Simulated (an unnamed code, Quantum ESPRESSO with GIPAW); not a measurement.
**KAsF6: NMR parameters from first principles**

Aim: the magnetic shielding tensor of every site in KAsF6 and the field gradients at its nuclei.

Calculated with Quantum ESPRESSO with GIPAW 8.0dev (patched build); DFT, PBEsol, plane-wave PAW (pslibrary 1.0.0 recipes), scalar-relativistic, GIPAW; a patched development version of the program.

## (1) The structure

Symmetry: R-3m, No. 166, trigonal system. Conventional cell: a = 7.352 Å, b = 7.352 Å, c = 7.235 Å, α = 90.00°, β = 90.00°, γ = 120.00°. Nearest to As lie 6 F at 1.75 Å. Nearest to K lie 12 F at 2.83 to 2.95 Å. Nearest to F lie 1 As at 1.75 Å and 2 K at 2.83 to 2.95 Å. Farther neighbours and most contacts between anions are not listed.

The cell is an entry of the Crystallography Open Database; it need not be the form that is stable at ambient conditions.

This structure had its atoms relaxed beforehand (DFT, PBEsol, plane-wave PAW, default files (PAW set soft_2), scalar-relativistic, the unnamed code), starting from the database entry, since shieldings follow bond lengths closely.

## (2) Ground state

First the ground state. The response equations take the occupied wavefunctions as exact, so conv_thr is set much tighter than for an energy. No empty states are asked for: the response is solved without them. The mesh has a spacing of 0.44 Å⁻¹ at most. The PAW files were made with ld1.x from the pslibrary 1.0.0 recipes, with GIPAW reconstruction switched on (the recipe of F slightly mended, as the packaged one fails to give a sound file).

Contents of scf.in:

```
&control
  calculation = 'scf'
  prefix = 'x'
  outdir = './tmp/'
  pseudo_dir = './'
/
&system
  ibrav = 0
  nat = 8
  ntyp = 3
  ecutwfc = 55
  ecutrho = 330
  nbnd = 33
/
&electrons
  conv_thr = 1.0d-10
  mixing_beta = 0.7
  electron_maxstep = 100
/
ATOMIC_SPECIES
  As 74.922 As.pbesol-dn-kjpaw_psl.1.0.0-gipaw.UPF
  K 39.098 K.pbesol-spn-kjpaw_psl.1.0.0-gipaw.UPF
  F 18.998 F.pbesol-n-kjpaw_psl.1.0.0-gipaw.UPF
CELL_PARAMETERS angstrom
  3.67600000 2.12233959 2.41166667
  -3.67600000 2.12233959 2.41166667
  0.00000000 -4.24467918 2.41166667
ATOMIC_POSITIONS crystal
  As -0.00000000 0.00000000 0.00000000
  K 0.50000000 0.50000000 0.50000000
  F 0.74669199 0.08051309 0.74669199
  F 0.74669199 0.74669199 0.08051309
  F 0.08051309 0.74669199 0.74669199
  F 0.25330801 0.91948691 0.25330801
  F 0.91948691 0.25330801 0.25330801
  F 0.25330801 0.25330801 0.91948691
K_POINTS automatic
  3 3 3 0 0 0
```

Run with:

```console
mpirun -np 4 pw.x -nk 4 -in scf.in > scf.out
```

What it wrote:

```text
using ibrav=0 with symmetry is DISCOURAGED, use correct ibrav instead

     bravais-lattice index     =            0
     lattice parameter (alat)  =       9.2255  a.u.
     unit-cell volume          =     761.8255 (a.u.)^3
     number of atoms/cell      =            8
     number of atomic types    =            3
     number of electrons       =        66.00
     number of Kohn-Sham states=           33
     kinetic-energy cutoff     =      55.0000  Ry
     charge density cutoff     =     330.0000  Ry
     scf convergence threshold =      1.0E-10
     mixing beta               =       0.7000
     number of iterations used =            8  plain     mixing
     Exchange-correlation= SLA-PW-PSX-PSC
                           (   1   4  10   8   0   0   0)
[...]
As               15.00    74.92200     As( 1.00)
     K                 9.00    39.09800     K ( 1.00)
     F                 7.00    18.99800     F ( 1.00)

     12 Sym. Ops., with inversion, found
[...]
number of k points=     6
[...]
Dense  grid:    77175 G-vectors     FFT dimensions: (  54,  54,  54)

     Smooth grid:    41997 G-vectors     FFT dimensions: (  45,  45,  45)

     Check: negative core charge=   -0.000003

     Initial potential from superposition of free atoms

     starting charge      65.9812, renormalised to      66.0000
     Starting wfcs are   41 randomized atomic wfcs

     Self-consistent Calculation

     iteration #  1     ecut=    55.00 Ry     beta= 0.70
     Davidson diagonalization with overlap
     ethr =  1.00E-02,  avg # of iterations =  2.0

     total energy              =    -817.62047051 Ry
     estimated scf accuracy    <       0.97338594 Ry

     iteration #  2     ecut=    55.00 Ry     beta= 0.70
     Davidson diagonalization with overlap
     ethr =  1.47E-03,  avg # of iterations =  3.0

     total energy              =    -817.92191594 Ry
     estimated scf accuracy    <       0.86426285 Ry

     iteration #  3     ecut=    55.00 Ry     beta= 0.70
     Davidson diagonalization with overlap
     ethr =  1.31E-03,  avg # of iterations =  2.3

     total energy              =    -818.07931616 Ry
     estimated scf accuracy    <       0.00608657 Ry

[...]
total energy              =    -818.08415993 Ry
[...]
iteration # 11     ecut=    55.00 Ry     beta= 0.70
     Davidson diagonalization with overlap
     ethr =  2.34E-12,  avg # of iterations =  4.0

     total energy              =    -818.08415993 Ry
     estimated scf accuracy    <          4.6E-10 Ry

     iteration # 12     ecut=    55.00 Ry     beta= 0.70
     Davidson diagonalization with overlap
     ethr =  7.03E-13,  avg # of iterations =  2.8

     End of self-consistent calculation
     [one-electron energies left out]

!    total energy              =    -818.08415993 Ry
     total all-electron energy =     -6917.083192 Ry
     estimated scf accuracy    <          6.7E-12 Ry

     The total energy is the sum of the following terms:
     one-electron contribution =    -429.24746005 Ry
     hartree contribution      =     249.62820170 Ry
     xc contribution           =    -119.90598372 Ry
     ewald contribution        =    -291.47410366 Ry
     one-center paw contrib.   =    -227.08481420 Ry

     convergence has been achieved in  12 iterations
[...]
JOB DONE.
```

Hardware: 4 MPI ranks of Arm Neoverse V2, shared host.

It converged in 12 cycles to an estimated accuracy of 7e-12 Ry, on 6 irreducible k-points.

## (3) Shieldings

A uniform field breaks periodicity, so gipaw.x applies it as a wave of small q and takes the limit. It solves for the first-order states, builds the induced current and gets the field at each nucleus by Biot–Savart; the PAW spheres add what the smooth waves miss near the nuclei. pawproj makes the reconstruction use the PAW data sets' own projectors.

Contents of nmr.in:

```
&inputgipaw
  job = 'nmr'
  prefix = 'x'
  tmp_dir = './tmp/'
  restart_mode = 'from_scratch'
  verbosity = 'low'
  q_gipaw = 0.01
  spline_ps = .true.
  conv_threshold = 1.0d-14
  use_nmr_macroscopic_shape = .false.
  pawproj(1) = .true.
  pawproj(2) = .true.
  pawproj(3) = .true.
/
```

Run with:

```console
mpirun -np 4 gipaw.x -in nmr.in > nmr.out
```

What it wrote:

```text
[banner, memory and clock lines left out]
[a note of our patched build left out]

     Parallelizing q-star over 1 images

     IMPORTANT: XC functional enforced from input :
     Exchange-correlation= PBESOL
                           (   1   4  10   8   0   0   0)
     Any further DFT definition will be discarded
     Please, verify this is what you really want

     Check: negative core charge=   -0.000003
[...]
projs nearly linearly dependent: l=0  n1,n2= 1, 2  s=  0.99583929
[...]
WARNING: some symmetry operations do not permute x, y and z, so the susceptibility and the shape term are
     wrong: all shieldings move alike (in wurtzite BN nosym gave 13 and 6 ppm more at 3 and 6 points an axis).
     Run pw.x with nosym, and raise the mesh until the susceptibility stays

     alpha_pv=     70.3691 eV

     spline_ps is .false., expect some extrapolation errors

     q-space interpolation up to    66.00 Rydberg

     GIPAW job: nmr
     NMR macroscopic correction: no
[...]
Computing the magnetic susceptibility     isolve=0    ethr=  0.1000E-13
     Starting from scratch
     k-point #    1 of     6      pool #  1
[...]
End of magnetic susceptibility calculation

     f-sum rule (1st term):
           -50.6073          0.0000         -0.0000
            -0.0000        -50.6073         -0.0000
             0.0000         -0.0000        -50.6246

     f-sum rule (2nd term):
            -2.3252          0.0000          0.0000
             0.0000         -2.3252         -0.0000
             0.0000         -0.0000         -2.3070

     f-sum rule (should be   -52.9144):
           -52.9325          0.0000         -0.0000
            -0.0000        -52.9325         -0.0000
             0.0000         -0.0000        -52.9316

[... susceptibilities left out ...]
     Contributions to the NMR chemical shifts: -------------------------------

     Macroscopic shape contribution in ppm:                    0.00
             0.0000          0.0000          0.0000
             0.0000          0.0000          0.0000
             0.0000          0.0000          0.0000

     Core contribution in ppm:

     Atom  1  As  pos: (  0.000000  0.000000  0.000000)  core sigma:        2539.84
     Atom  2  K   pos: (  0.000000  0.000000  0.740995)  core sigma:        1192.38
     Atom  3  F   pos: (  0.501618 -0.289609  0.777500)  core sigma:         305.83
     Atom  4  F   pos: ( -0.000000  0.579218  0.777500)  core sigma:         305.83
     Atom  5  F   pos: ( -0.501618 -0.289609  0.777500)  core sigma:         305.83
     Atom  6  F   pos: ( -0.501618  0.289609  0.704490)  core sigma:         305.83
     Atom  7  F   pos: (  0.501618  0.289609  0.704490)  core sigma:         305.83
     Atom  8  F   pos: ( -0.000000 -0.579218  0.704490)  core sigma:         305.83

     Bare contribution in ppm:

     Atom  1  As  pos: (  0.000000  0.000000  0.000000)  bare sigma:          19.91
[...]
Atom  2  K   pos: (  0.000000  0.000000  0.740995)  bare sigma:         126.39
[...]
Atom  3  F   pos: (  0.501618 -0.289609  0.777500)  bare sigma:          63.90
[...]
Atom  4  F   pos: ( -0.000000  0.579218  0.777500)  bare sigma:          63.90
[...]
Atom  5  F   pos: ( -0.501618 -0.289609  0.777500)  bare sigma:          63.90
[...]
Atom  6  F   pos: ( -0.501618  0.289609  0.704490)  bare sigma:          63.90
[...]
Atom  7  F   pos: (  0.501618  0.289609  0.704490)  bare sigma:          63.90
[...]
Atom  8  F   pos: ( -0.000000 -0.579218  0.704490)  bare sigma:          63.90
[...]
Diamagnetic contribution in ppm:

     Atom  1  As  pos: (  0.000000  0.000000  0.000000)  dia sigma:         310.48
[...]
Atom  2  K   pos: (  0.000000  0.000000  0.740995)  dia sigma:          -3.49
[...]
Atom  3  F   pos: (  0.501618 -0.289609  0.777500)  dia sigma:          42.82
[...]
Atom  4  F   pos: ( -0.000000  0.579218  0.777500)  dia sigma:          42.82
[...]
Atom  5  F   pos: ( -0.501618 -0.289609  0.777500)  dia sigma:          42.82
[...]
Atom  6  F   pos: ( -0.501618  0.289609  0.704490)  dia sigma:          42.82
[...]
Atom  7  F   pos: (  0.501618  0.289609  0.704490)  dia sigma:          42.82
[...]
Atom  8  F   pos: ( -0.000000 -0.579218  0.704490)  dia sigma:          42.82
[...]
Paramagnetic contribution in ppm:

     Atom  1  As  pos: (  0.000000  0.000000  0.000000)  para sigma:        -622.06
[...]
Atom  2  K   pos: (  0.000000  0.000000  0.740995)  para sigma:        -178.54
[...]
Atom  3  F   pos: (  0.501618 -0.289609  0.777500)  para sigma:          78.48
[...]
Atom  4  F   pos: ( -0.000000  0.579218  0.777500)  para sigma:          78.48
[...]
Atom  5  F   pos: ( -0.501618 -0.289609  0.777500)  para sigma:          78.48
[...]
Atom  6  F   pos: ( -0.501618  0.289609  0.704490)  para sigma:          78.48
[...]
Atom  7  F   pos: (  0.501618  0.289609  0.704490)  para sigma:          78.48
[...]
Atom  8  F   pos: ( -0.000000 -0.579218  0.704490)  para sigma:          78.48
[...]
Paramagnetic US occ-occ contribution in ppm:

     Atom  1  As  pos: (  0.000000  0.000000  0.000000)  para_oo sigma:         -15.70
[...]
Atom  2  K   pos: (  0.000000  0.000000  0.740995)  para_oo sigma:          -0.80
[...]
Atom  3  F   pos: (  0.501618 -0.289609  0.777500)  para_oo sigma:          -1.00
[...]
Atom  4  F   pos: ( -0.000000  0.579218  0.777500)  para_oo sigma:          -1.00
[...]
Atom  5  F   pos: ( -0.501618 -0.289609  0.777500)  para_oo sigma:          -1.00
[...]
Atom  6  F   pos: ( -0.501618  0.289609  0.704490)  para_oo sigma:          -1.00
[...]
Atom  7  F   pos: (  0.501618  0.289609  0.704490)  para_oo sigma:          -1.00
[...]
Atom  8  F   pos: ( -0.000000 -0.579218  0.704490)  para_oo sigma:          -1.00
[...]
Paramagnetic US L_R Q_R contribution in ppm:

     Atom  1  As  pos: (  0.000000  0.000000  0.000000)  para_lq sigma:        -977.01
[...]
Atom  2  K   pos: (  0.000000  0.000000  0.740995)  para_lq sigma:         104.60
[...]
Atom  3  F   pos: (  0.501618 -0.289609  0.777500)  para_lq sigma:        -341.59
[...]
Atom  4  F   pos: ( -0.000000  0.579218  0.777500)  para_lq sigma:        -341.59
[...]
Atom  5  F   pos: ( -0.501618 -0.289609  0.777500)  para_lq sigma:        -341.59
[...]
Atom  6  F   pos: ( -0.501618  0.289609  0.704490)  para_lq sigma:        -341.59
[...]
Atom  7  F   pos: (  0.501618  0.289609  0.704490)  para_lq sigma:        -341.59
[...]
Atom  8  F   pos: ( -0.000000 -0.579218  0.704490)  para_lq sigma:        -341.59
[...]
Total NMR chemical shifts in ppm: ---------------------------------------
     (adopting the Simpson convention for anisotropy and asymmetry)-----------

     Atom  1  As  pos: (  0.000000  0.000000  0.000000)  Total sigma:        1255.47
          1253.9327          0.0000         -0.0000
             0.0000       1253.9327         -0.0000
            -0.0000         -0.0000       1258.5332

     As      1    anisotropy:      4.60    eta:    0.0000
[...]
Atom  2  K   pos: (  0.000000  0.000000  0.740995)  Total sigma:        1240.54
          1238.0351         -0.0000         -0.0000
            -0.0000       1238.0351         -0.0000
             0.0000         -0.0000       1245.5450

     K       2    anisotropy:      7.51    eta:    0.0000
[...]
Atom  3  F   pos: (  0.501618 -0.289609  0.777500)  Total sigma:         148.43
           197.2804        -87.1087        121.8080
           -87.1087         96.6960        -70.3259
           121.7218        -70.2761        151.3283

     F       3    anisotropy:    299.44    eta:    0.0222
[...]
Atom  4  F   pos: ( -0.000000  0.579218  0.777500)  Total sigma:         148.43
[... its tensor is left out ...]
     Atom  5  F   pos: ( -0.501618 -0.289609  0.777500)  Total sigma:         148.43
[... its tensor is left out ...]
     Atom  6  F   pos: ( -0.501618  0.289609  0.704490)  Total sigma:         148.43
[... its tensor is left out ...]
     Atom  7  F   pos: (  0.501618  0.289609  0.704490)  Total sigma:         148.43
[... its tensor is left out ...]
     Atom  8  F   pos: ( -0.000000 -0.579218  0.704490)  Total sigma:         148.43
[... its tensor is left out ...]
```

The f-sum rule is met to 0.018 of 52.9 (0.03 %). Converged shieldings require that this miss be small, but a small miss does not prove them. gipaw.x warns that with these symmetry operations the susceptibility and the shape term are unreliable; the other terms are not touched.

From the symmetric part of each tensor, with principal values σ11 ≤ σ22 ≤ σ33: σ_iso is their mean, the span is σ33 − σ11 and the skew 3(σ_iso − σ22)/span. (gipaw.x prints an anisotropy in another convention.)

| site | atom no. | atoms in cell | σ_iso (ppm) | span (ppm) | skew |
| --- | --- | --- | --- | --- | --- |
| As | 1 | 1 | 1255 | 5 | 1.00 |
| K | 2 | 1 | 1240.5 | 7.5 | 1.00 |
| F | 3 | 6 | 148.4 | 301.7 | 0.97 |

The macroscopic shape term is switched off. For a spherical sample the valence susceptibility of this run would add about 8 ppm to every site, a rough estimate, since the susceptibility converges slowly and lacks part of the PAW terms, above all in hexagonal and trigonal cells. Differences within the crystal don't depend on it, but shieldings of different compounds can't be compared to better than a few ppm without it.

An axis of order three or more runs through As and K, so two principal values coincide and the skew is ±1. In this run the largest span is that of F (site symmetry m), with principal values 46.4, 50.8 and 348.1 ppm. On F the most shielded direction lies along its short bond to As: a field along the bond can't mix the bonding orbital with those across it, so the paramagnetic term is smallest there.

How the isotropic values are made up (ppm). The core part is that of the free atom's core; bare is the current of the smooth valence states; the last two are what the PAW spheres add to the diamagnetic and the paramagnetic current:

| site | core | bare | reconstruction, dia | reconstruction, para |
| --- | --- | --- | --- | --- |
| As | 2539.8 | 19.9 | 310.5 | -1614.8 |
| K | 1192.4 | 126.4 | -3.5 | -74.7 |
| F | 305.8 | 63.9 | 42.8 | -264.1 |

## (4) Field gradients

39K and 75As have a quadrupole moment, which couples to the field gradient and broadens the lines. The gradient is a property of the ground-state density and needs no response; it is taken from a second code that counts the whole PAW charge. C_Q = eQV_zz/h, with Q = 0.0603 barn for 39K, 0.311 barn for 75As.

This step: DFT, PBEsol, plane-wave PAW, default files (PAW set soft_2), scalar-relativistic, field gradients (unnamed code), on the same atoms.

Contents of input.yaml:

```yaml
crystal:
  lattice:
    - [3.676, 2.1223395895, 2.4116666667]
    - [-3.676, 2.1223395895, 2.4116666667]
    - [0.0, -4.2446791791, 2.4116666667]
  atoms:
    - { symbol: As, position: [0.0, 0.0, 0.0] }
    - { symbol: K, position: [0.5, 0.5, 0.5] }
    - { symbol: F, position: [0.7466919943, 0.0805130947, 0.7466919943] }
    - { symbol: F, position: [0.7466919943, 0.7466919943, 0.0805130947] }
    - { symbol: F, position: [0.0805130947, 0.7466919943, 0.7466919943] }
    - { symbol: F, position: [0.2533080057, 0.9194869053, 0.2533080057] }
    - { symbol: F, position: [0.9194869053, 0.2533080057, 0.2533080057] }
    - { symbol: F, position: [0.2533080057, 0.2533080057, 0.9194869053] }
kpoints:
  mp_grid: { grid: [4, 4, 4] }
scf:
  occupations: { method: fixed }
hamiltonian:
  xc: pbesol
output:
  forces: false
  stress: false
  efg: { quadrupole_moments_barn: { As: 0.311, K: 0.0603 } }
```

Run with:

```console
dft run input.yaml --threads 4 --pin off --max-ram 8192MiB --backend cpu --events-out ev --progress --plain --runs-dir out
```

What it wrote:

```text
[... set-up, SCF cycles and energies left out ...]
--- PAW observables at the nuclei: V_zz in 10²¹ V/m², potentials from the cell's mean, atoms counted from 1 ---
  atom   1  As V_zz =    -0.383642   η = 0.0000   by run symmetry: allowed   C_q = -2.8850 MHz
  atom   2  K  V_zz =    +0.568629   η = 0.0000   by run symmetry: allowed   C_q = +0.8291 MHz
  atom   3  F  V_zz =   +19.463193   η = 0.0952   by run symmetry: allowed
  atom   4  F  V_zz =   +19.463193   η = 0.0952   by run symmetry: allowed
  atom   5  F  V_zz =   +19.463193   η = 0.0952   by run symmetry: allowed
  atom   6  F  V_zz =   +19.463193   η = 0.0952   by run symmetry: allowed
  atom   7  F  V_zz =   +19.463193   η = 0.0952   by run symmetry: allowed
  atom   8  F  V_zz =   +19.463193   η = 0.0952   by run symmetry: allowed
[the lines on potentials at the nuclei are left out]
```

It took 1.1 s on 4 threads; peak memory 0.44 GiB.

The same from gipaw.x, job efg, which warns that it leaves out the neighbours' augmentation charge. V_zz in 10²¹ V/m²:

| site | unnamed code | gipaw.x | η_Q, first | η_Q, second |
| --- | --- | --- | --- | --- |
| As | -0.384 | -0.539 | 0.00 | 0.00 |
| K | 0.569 | 1.045 | 0.00 | 0.00 |
| F | 19.463 | 24.130 | 0.10 | 0.05 |

Among gradients over 0.05 the ratio is farthest from one on K, by 84 %; the first column is used below.

Among nuclei of half-integer spin the second-order effect is largest for 39K on K (spin 3/2, C_Q 0.83 MHz): at 9.4 T it moves the centre of gravity of the MAS line by -49 ppm from δ_iso, and by a quarter of that at twice the field, by δ_Q = −(3/40)(C_Q/ν0)²(1 + η²/3)[I(I+1) − 3/4]/[I²(2I−1)²] × 10⁶ ppm with ν0 = 18.7 MHz.

[end of part 1 of 2]

[Banner, clock, file and message-heading lines were taken out of the pw.x and gipaw.x logs.]

[Logs are printed without paths, hosts, clocks, repeated set-up lines and the standing remarks that a program may print on its own settings, such as how far it seeks lower states.]

[Hosts, paths, dates, database ids (printed as entryN), source tags and the programs' standing remarks are cut or masked in the printed files.]

[Where no reference line passes its bar on scatter, no shift is given, so a measured shift of this compound may stand uncompared.]
